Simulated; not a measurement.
# The self-interstitial Ga_i (6-fold void) in GaN (P6_3mc) at charge +2

One charge state (+2) of a self-interstitial in GaN (P6_3mc), run in a cell of 72 host atoms with 1 Ga put in.

Main program and level: unnamed code; plane-wave PAW DFT, r2SCAN and HSE06; relaxation and single points of a defect supercell at fixed charge in a uniform background.

## (1) Starting point

The cell holds 73 atoms: 37 Ga and 36 N. Its edges and angles: a = 9.549 Å, b = 9.549 Å, c = 10.367 Å, α = 90.0°, β = 90.0°, γ = 120.0°. It derives from GaN (space group P6_3mc). Nearest the centre at fractional (0.721, 0.776, 0.344): Ga73 at 0.00 Å, N43 at 1.87 Å, Ga41 at 1.87 Å, N67 at 1.87 Å, Ga65 at 1.87 Å, N68 at 1.87 Å, Ga66 at 1.87 Å, N35 at 2.91 Å. The cell carries charge +2.

Structure file:

```xyz
73
Lattice="9.5493 0.0000 0.0000 -4.7746 8.2699 0.0000 0.0000 0.0000 10.3672" Properties=species:S:1:pos:R:3 pbc="T T T"
Ga    1.5915    0.9189    2.5871
Ga    0.0000    1.8377    5.1789
N     1.5915    0.9189    4.5403
N     0.0000    1.8377    1.9485
Ga    1.5915    0.9189    7.7707
Ga    0.0000    1.8377   10.3625
N     1.5915    0.9189    9.7239
N     0.0000    1.8377    7.1321
Ga    0.0000    3.6755    2.5871
Ga   -1.5916    4.5944    5.1789
N     0.0000    3.6755    4.5403
N    -1.5916    4.5944    1.9485
Ga    0.0000    3.6755    7.7707
Ga   -1.5916    4.5944   10.3625
N     0.0000    3.6755    9.7239
N    -1.5916    4.5944    7.1321
Ga   -1.5916    6.4322    2.5871
Ga   -3.1831    7.3510    5.1789
N    -1.5916    6.4322    4.5403
N    -3.1831    7.3510    1.9485
Ga   -1.5916    6.4322    7.7707
Ga   -3.1831    7.3510   10.3625
N    -1.5916    6.4322    9.7239
N    -3.1831    7.3510    7.1321
Ga    4.7747    0.9189    2.5871
Ga    3.1831    1.8377    5.1789
N     4.7747    0.9189    4.5403
N     3.1831    1.8377    1.9485
Ga    4.7747    0.9189    7.7707
Ga    3.1831    1.8377   10.3625
N     4.7747    0.9189    9.7239
N     3.1831    1.8377    7.1321
Ga    3.1832    3.6755    2.5871
Ga    1.5915    4.5944    5.1789
N     3.1832    3.6755    4.5403
N     1.5915    4.5944    1.9485
Ga    3.1832    3.6755    7.7707
Ga    1.5915    4.5944   10.3625
N     3.1832    3.6755    9.7239
N     1.5915    4.5944    7.1321
Ga    1.5916    6.4322    2.5871
Ga    0.0000    7.3510    5.1789
N     1.5916    6.4322    4.5403
N     0.0000    7.3510    1.9485
Ga    1.5916    6.4322    7.7707
Ga    0.0000    7.3510   10.3625
N     1.5916    6.4322    9.7239
N     0.0000    7.3510    7.1321
Ga    7.9577    0.9189    2.5871
Ga    6.3662    1.8377    5.1789
N     7.9577    0.9189    4.5403
N     6.3662    1.8377    1.9485
Ga    7.9577    0.9189    7.7707
Ga    6.3662    1.8377   10.3625
N     7.9577    0.9189    9.7239
N     6.3662    1.8377    7.1321
Ga    6.3662    3.6755    2.5871
Ga    4.7746    4.5944    5.1789
N     6.3662    3.6755    4.5403
N     4.7746    4.5944    1.9485
Ga    6.3662    3.6755    7.7707
Ga    4.7746    4.5944   10.3625
N     6.3662    3.6755    9.7239
N     4.7746    4.5944    7.1321
Ga    4.7746    6.4322    2.5871
Ga    3.1831    7.3510    5.1789
N     4.7746    6.4322    4.5403
N     3.1831    7.3510    1.9485
Ga    4.7746    6.4322    7.7707
Ga    3.1831    7.3510   10.3625
N     4.7746    6.4322    9.7239
N     3.1831    7.3510    7.1321
Ga    3.1831    6.4134    3.5637
```

Known beforehand: the electronic dielectric constant, (5.84, 5.84, 6.02), and the static one, (10.10, 10.10, 11.18), computed on the host (DFPT, PBEsol).

The cell's shortest repeat is 9.5 Å.

Spin is on, and the cell's moment is fixed at 1 μB.

## (2) Geometry, r2SCAN

Each atom starts 0.05 Å or so off its site in a random direction: a symmetric start keeps its symmetry, and would miss off-centre moves and Jahn–Teller distortions. Forces are taken at one point at (¼, ¼, ¼). The cell holds 2 electrons fewer than the neutral one, with a uniform background that keeps it neutral on the whole. The electron count is odd, so at least one spin is unpaired; this run locks the moment at 1 μB.

Input file qp2_M1.relax/input.yaml:

```yaml
crystal:
  lattice:
    - [3.18308641, 0.0, 0.0]
    - [-1.5915432, 2.75663369, 0.0]
    - [0.0, 0.0, 5.18358056]
  atoms:
    - { symbol: Ga, position: [0.666667, 0.333333, 0.499108] }
    - { symbol: Ga, position: [0.333333, 0.666667, 0.999108] }
    - { symbol: "N", position: [0.666667, 0.333333, 0.875892] }
    - { symbol: "N", position: [0.333333, 0.666667, 0.375892] }
  supercell: [3, 3, 2]
  defects:
    - { interstitial: { symbol: Ga, position: [0.72109, 0.775513, 0.34375] } }
total_charge: 2
basis:
  ecutwfc: 500
  xc_grid: 2
hamiltonian:
  xc: r2scan
kpoints:
  mp_grid: { grid: [1, 1, 1], shift: [0.25, 0.25, 0.25] }
magnetization:
  spin_polarized: true
  initial_magnetization: 1
  spin_locking: { lock_magnetization: hard }
scf:
  occupations: { method: fixed }
  max_iter: 60
output:
  forces: true
  charged_corrections:
    epsilon: [5.84, 5.84, 6.02]
    static_epsilon: [10.1, 10.1, 11.18]
    defect_position: [0.72109, 0.775513, 0.34375]
relax:
  f_tol: 0.02
  max_steps: 60
  random_displacement: { amplitude: 0.05, seed: 1897 }
checkpoint:
  write: "../qp2_M1.relax.run"
  compress: false
  write_wavefunctions: true
  write_every: 100000
```

The run is started by

```bash
$ dft run input.yaml --threads 32 --pin off --max-ram 84787MiB --backend cuda --events-out ev --progress --plain --runs-dir out --max-vram 78GiB
```

Numbers of over 12 decimals in the logs are rounded to 6 here.

The program printed:

```text
[... repeated set-up lines and file paths are left out, and long positions are rounded to six places ...]
Warning: This run holds its total moment fixed (magnetization.spin_locking.lock_magnetization: hard) and mixes its density by anderson or broyden (scf.mixing.algorithm, typed or taken by auto). [...]
Engine: dft, aarch64-unknown-linux-gnu
Pseudopotentials: kind: paw
Pseudopotential: Ga, paw, valence charge 13, recommended cutoff 500 eV (meta_gga), Ga.paw
Pseudopotential: N, paw, valence charge 5, recommended cutoff 500 eV (meta_gga), N.paw
Functional definition: r2SCAN
  parameter k0 = 0.174
  parameter k1 = 0.065
  parameter a1 = 4.9479
  exchange = r2scan_x(k0 = k0, k1 = k1, a1 = a1)
  correlation = r2scan_c
[...]
Crystal: 73 atoms, lattice volume = 818.710 Å³
Basis set: ecut = 500 eV, 20899 PW (Γ), exchange–correlation on 144×144×160 points (8 copies of the dense FFT grid, shifted against one another)
Bands: 403, of which v1, the nominal top of the filled ones, is band 330 counted from 1 (329 counted from 0)
Symmetry: 1 space group operations
k-points: 1
Non-local potential: Ga, projectors of the file, l = 0: 2, l = 1: 2, l = 2: 3, l = 3: 1
Non-local potential: N, projectors of the file, l = 0: 2, l = 1: 2, l = 2: 1
PAW form: soft (Blöchl's): semilocal exchange-correlation on the pseudo side does not see the compensation charge
PAW frozen core: Ga, regenerated for the run's functional (the file was generated under x = pbe(κ = 0.804, μ = 0.219515), c = pbe(β = 0.066725))
PAW frozen core: N, regenerated for the run's functional (the file was generated under x = pbe(κ = 0.804, μ = 0.219515), c = pbe(β = 0.066725))
PAW one-centre angular grid: Ga, 590 points (default); XC on 160 Gauss nodes
PAW one-centre angular grid: N, 302 points (default); XC on 160 Gauss nodes
Initial density: superposition of atomic densities (chi_scale 0.1, normalization cell, long waves kept (reshape's long-wave potential 0.23 eV rms))
Starting moments: Σ|m| = 1 μB on 73 of 73 sites
Initial wavefunctions: pseudopotential atomic-orbital guess
[...]
Functional: x = r2scan, c = r2scan; τ floored in thin density (d = 2e-4 eV/Å³)
SCF iter   1: F=—  HF=-154166.178561 eV  |Δ(HF+E_count)|=         —  Δρ=5.74e-2 (↑5.63e-2 ↓5.74e-2)  dr2=8.93e1  dr2_τ=2.66e0  dr2_m=1.28e-1  M=1.000 μB ∫|m|=1.079 μB  Hψ=2766
preconditioner: auto → Resta (q_TF=auto, 2.631 Å⁻¹)  ε∞=4.3  [insulator: Δε(μ)=1.620 eV  Ē_g=18.264 eV  n_scr=236 (ndim 8)  ℏωp=33.3 eV  f_vac=0.000  ε∞_Penn≈4.3]
spin=Collinear: Resta preconditioning applied to the charge; magnetization (m = ρ↑ − ρ↓) channel mixes plain (no charge-response kernel on spin).
SCF iter   2: F=—  HF=-154150.226843 eV  |Δ(HF+E_count)|=    1.60e1  Δρ=3.52e-2 (↑3.52e-2 ↓3.48e-2)  dr2=3.17e1  dr2_τ=1.43e-1  dr2_m=3.04e-3  M=1.000 μB ∫|m|=1.224 μB  Hψ=1546  κ⁻¹=1.0e0(r=1)
[...]
SCF iter  12: F=-154146.824332 eV  HF=-154146.824332 eV  |Δ(HF+E_count)|=   1.06e-6  Δρ=1.31e-5 (↑1.25e-5 ↓1.31e-5)  dr2=3.33e-6  dr2_τ=1.65e-8  dr2_m=7.84e-9  M=1.000 μB ∫|m|=1.189 μB  Hψ=2078
SCF 1 converged in 12 iterations: F = -154146.824332 eV  dr2 = 3.33e-6
  greatest PAW one-centre occupation: 0.996 electrons in one spin orbital (limit 2), on the Ga atom at site 72 (counted from 0), in its partial waves of l = 2
relax step   1: F+E_penalty+E_count = -154146.82433154 eV  Δ(F+E_penalty+E_count) = +0.000e0 eV  max|allowed force component| = 1.335e1 eV/Å  Δτ_max = 0.0000 Å  (12 SCF iters, dr2 threshold 1.00e-5 eV, accepted)
[... the SCF cycles and remarks between the steps are left out from here to the last step ...]
relax step   2: F+E_penalty+E_count = -154154.31962162 eV  Δ(F+E_penalty+E_count) = -7.495e0 eV  max|allowed force component| = 4.863e0 eV/Å  Δτ_max = 0.1922 Å  (8 SCF iters, dr2 threshold 1.00e-4 eV, accepted)
relax step   3: F+E_penalty+E_count = -154156.98329649 eV  Δ(F+E_penalty+E_count) = -2.664e0 eV  max|allowed force component| = 1.732e0 eV/Å  Δτ_max = 0.1646 Å  (8 SCF iters, dr2 threshold 1.00e-4 eV, accepted)
relax step   4: F+E_penalty+E_count = -154157.44252604 eV  Δ(F+E_penalty+E_count) = -4.592e-1 eV  max|allowed force component| = 8.484e-1 eV/Å  Δτ_max = 0.2000 Å  (8 SCF iters, dr2 threshold 1.00e-4 eV, accepted)
relax step   5: F+E_penalty+E_count = -154157.68996868 eV  Δ(F+E_penalty+E_count) = -2.474e-1 eV  max|allowed force component| = 6.294e-1 eV/Å  Δτ_max = 0.2000 Å  (8 SCF iters, dr2 threshold 9.13e-5 eV, accepted)
relax step   6: F+E_penalty+E_count = -154157.88423992 eV  Δ(F+E_penalty+E_count) = -1.943e-1 eV  max|allowed force component| = 2.926e-1 eV/Å  Δτ_max = 0.2000 Å  (8 SCF iters, dr2 threshold 9.50e-5 eV, accepted)
relax step   7: F+E_penalty+E_count = -154157.94236594 eV  Δ(F+E_penalty+E_count) = -5.813e-2 eV  max|allowed force component| = 4.839e-2 eV/Å  Δτ_max = 0.1111 Å  (8 SCF iters, dr2 threshold 1.85e-5 eV, accepted)
relax step   8: F+E_penalty+E_count = -154157.94328230 eV  Δ(F+E_penalty+E_count) = -9.164e-4 eV  max|allowed force component| = 2.547e-2 eV/Å  Δτ_max = 0.0091 Å  (9 SCF iters, accepted)
[...]
relax step   9: F+E_penalty+E_count = -154157.94346467 eV  Δ(F+E_penalty+E_count) = -1.824e-4 eV  max|allowed force component| = 1.182e-2 eV/Å  Δτ_max = 0.0044 Å  (8 SCF iters, accepted)
[...]
iter 1 solved again at ethr=2.74e-12 eV; its pass at ethr=3.10e-3 eV (dr2=1.81e-8 eV) is discarded
SCF iter   1: F=—  HF=-154157.943465 eV  |Δ(HF+E_count)|=         —  Δρ=1.06e-6 (↑1.06e-6 ↓1.04e-6)  dr2=1.74e-8  dr2_τ=1.99e-10  dr2_m=3.35e-11  M=1.000 μB ∫|m|=1.232 μB  Hψ=2899
[...]
SCF iter   2: F=-154157.943465 eV  HF=-154157.943465 eV  |Δ(HF+E_count)|=   4.48e-8  Δρ=8.41e-7 (↑8.34e-7 ↓8.41e-7)  dr2=1.13e-8  dr2_τ=1.14e-10  dr2_m=2.03e-12  M=1.000 μB ∫|m|=1.232 μB  Hψ=1473
SCF 10 converged in 2 iterations: F = -154157.943465 eV  dr2 = 1.13e-8
[...]
NSCF: frozen V_eff on 1 k-points
the band table was solved once a step of the walk had ended and its energy, with any forces and stress, was formed, with the checks that follow a solve (2914 applications of the Hamiltonian). They found nothing against the state; [...]
SCF converged after 2 iterations
Stability not checked: this state was not tested for a lower state beside it, because the mixer in use, unlike msr1, does not test its closes by its own steps (another_mixer; see scf.mixing.algorithm and scf.lower_state_search)
Magnetization: 1.0000 μB (330.0000 up, 329.0000 down)
Absolute magnetization: 1.2049 μB (∫|ρ↑−ρ↓|, with the PAW one-centre terms)
Spin contamination: 0.0040 ħ² per cell (⟨S²⟩ above its minimum at these occupations)
Per-site moments (μB) at R_I (Å): [(-2.744485662013142e-6, 0.795795), (-8.485659783353734e-5, 0.798908), (0.00486308, 0.800031), [... 6 left out ...]
Free energy (F): -154157.943465 eV
Harris-Foulkes:  -154157.943465 eV  (|F-HF|=4.74e-8)
Internal energy: -154157.943465 eV  (E = F + TS)
E sigma→0 (E₀):  -154157.943465 eV
Fermi energy:    11.656997 (↑ 11.656997, ↓ 9.441840) eV
--- Per-component energies (eV) ---
  E_band       = -415.287988
  E_kinetic    = 9000.855120
  E_local      = -71721.499364  (includes V_loc(G=0)·N_el)
  E_nonlocal   = 17576.847346
  E_hartree    = 33180.090014
  E_xc         = -4435.223165
  E_vxc        = -5214.470964  (∫ρ·V_xc dr)
  E_paw        = -78942.568095  (= ΣΔE_a)
  E_vpaw       = -16701.582113  (= ΣTr[D̂ρ^β])
  E_aug_tail   = -0.000849  (compensation charges beyond the density's cutoff)
  E_vtau       = 284.382555  (kinetic-family band-sum trace: ∫τ·v_τ [+ j·A + Jᵃ·Aᵃ] dr)
  E_ewald      = -58791.216562
  E_core_change = -25.227910  (= ΣΔE_core)
  E_smearing   = -0.000000  (= −TS)
  E_closure    = 0.000000  (closes the sum)
  E_deformation_potential = 36.890755  (in the stress; not in F)
  Σ components = -154157.943465   (vs F -154157.943465, Δ=0.00e0)
--- Forces (eV/Å), atoms counted from 1 ---
  atom   1  Ga    -0.00100725     0.00252565     0.00015300
  atom   2  Ga     0.00252040    -0.00225020     0.00316031
  [... 4 atoms left out ...]
  [... 67 more lines of this table ...]
  max |Σ_I F_I| component: 5.75e-3 eV/Å
--- Charged-cell corrections in eV (Makov–Payne, q = +2.000 e, ε = [10.100, 10.100, 11.180]) ---
  F (periodic)     = -154157.943465  (uncorrected; the corrections below are reported, never added to it)
  E_corr1          = +0.839777  (monopole, q²α_M/2ε̄L, of the cell on which ε is isotropic)
  F Makov-Payne    = -154157.103687  (F + E_corr1; no measured alignment; for a localised charge, not one spread in a band: unchecked)
  no potential alignment in this run, which stands beside a crystal: run the host's input off dft write-host-input, and read the two finished runs by dft place-levels (neither reads a slab, a wire or a sheet, whose cell leaves a vacuum)
--- Band table (eV) ---
  k-point 0 ↑: bands = ["-7.1516", "-6.8558", "-6.7712", "-6.7043", "-6.6211", "-6.6000", "-6.4980", "-6.4486", "-6.4244", "-6.3540", [... rest cut ...]
  k-point 0 ↓: bands = ["-7.0732", "-6.8245", "-6.7443", "-6.6695", "-6.5653", "-6.5584", "-6.4744", "-6.4284", "-6.3990", "-6.3388", [... rest cut ...]
--- Relaxed structure (9 steps of the walk, 9 accepted, 0 SCFs on fresh bases) ---
  F+E_penalty+E_count = -154157.94346467 eV   max|allowed force component| = 1.182e-2 eV/Å
  atoms:
    - { symbol: Ga, position: [0.222945, 0.113056, 0.249018] }
    - { symbol: Ga, position: [0.112228, 0.224035, 0.499950] }
    [... 4 atoms left out ...]
  [... 67 more lines of this table ...]
```

Wall time 13 s (1 × NVIDIA GB200 with 32 threads of Arm Neoverse V2, shared host); peak memory 2.4 GiB.

Step by step:

| step | energy less that of the first step (eV) | largest force component (eV/Å) |
| --- | --- | --- |
| 1 | 0.0000 | 13.3470 |
| 2 | -7.4953 | 4.8626 |
| 3 | -10.1590 | 1.7322 |
| 4 | -10.6182 | 0.8484 |
| 5 | -10.8656 | 0.6294 |
| 6 | -11.0599 | 0.2926 |
| 7 | -11.1180 | 0.0484 |
| 8 | -11.1190 | 0.0255 |
| 9 | -11.1191 | 0.0118 |

The atoms that moved most (Å, from the sites as typed, ahead of the random displacement, the mean shift of all atoms taken out):

| atom | dx | dy | dz | length |
| --- | --- | --- | --- | --- |
| Ga73 | 0.003 | -0.887 | 0.288 | 0.933 |
| Ga66 | -0.003 | 0.185 | 0.164 | 0.247 |
| Ga34 | -0.150 | -0.070 | 0.163 | 0.233 |
| Ga58 | 0.146 | -0.070 | 0.166 | 0.232 |
| Ga65 | 0.064 | 0.047 | -0.214 | 0.228 |
| Ga41 | -0.059 | 0.044 | -0.213 | 0.225 |
| Ga33 | 0.001 | -0.061 | -0.211 | 0.220 |
| N68 | 0.002 | 0.061 | -0.067 | 0.091 |

The largest force component ends at 0.0118 eV/Å, within the tolerance of 0.02 eV/Å. The energy fell by 11.12 eV, counted from the randomly displaced start.

Neighbours of Ga73 at the end:

| atom | distance (Å) |
| --- | --- |
| N67 | 1.957 |
| N35 | 1.958 |
| N43 | 1.959 |
| Ga41 | 2.412 |
| Ga65 | 2.414 |
| Ga33 | 2.415 |
| Ga58 | 2.498 |
| Ga66 | 2.502 |
| Ga34 | 2.504 |

(Continued in part 2 of 2.)

[Logs are printed without paths, hosts, clocks, repeated set-up lines and the standing remarks that a program may print on its own settings, such as how far it seeks lower states.]

[Hosts, paths, dates, database ids (printed as entryN), source tags and the programs' standing remarks are cut or masked in the printed files.]

[A defect's name tells the site on which it was built; relaxed atoms can leave that site.]

[For some hosts the program warned that the k-mesh of the response run may be too coarse for force constants and the static dielectric constant; such warnings are not shown here.]
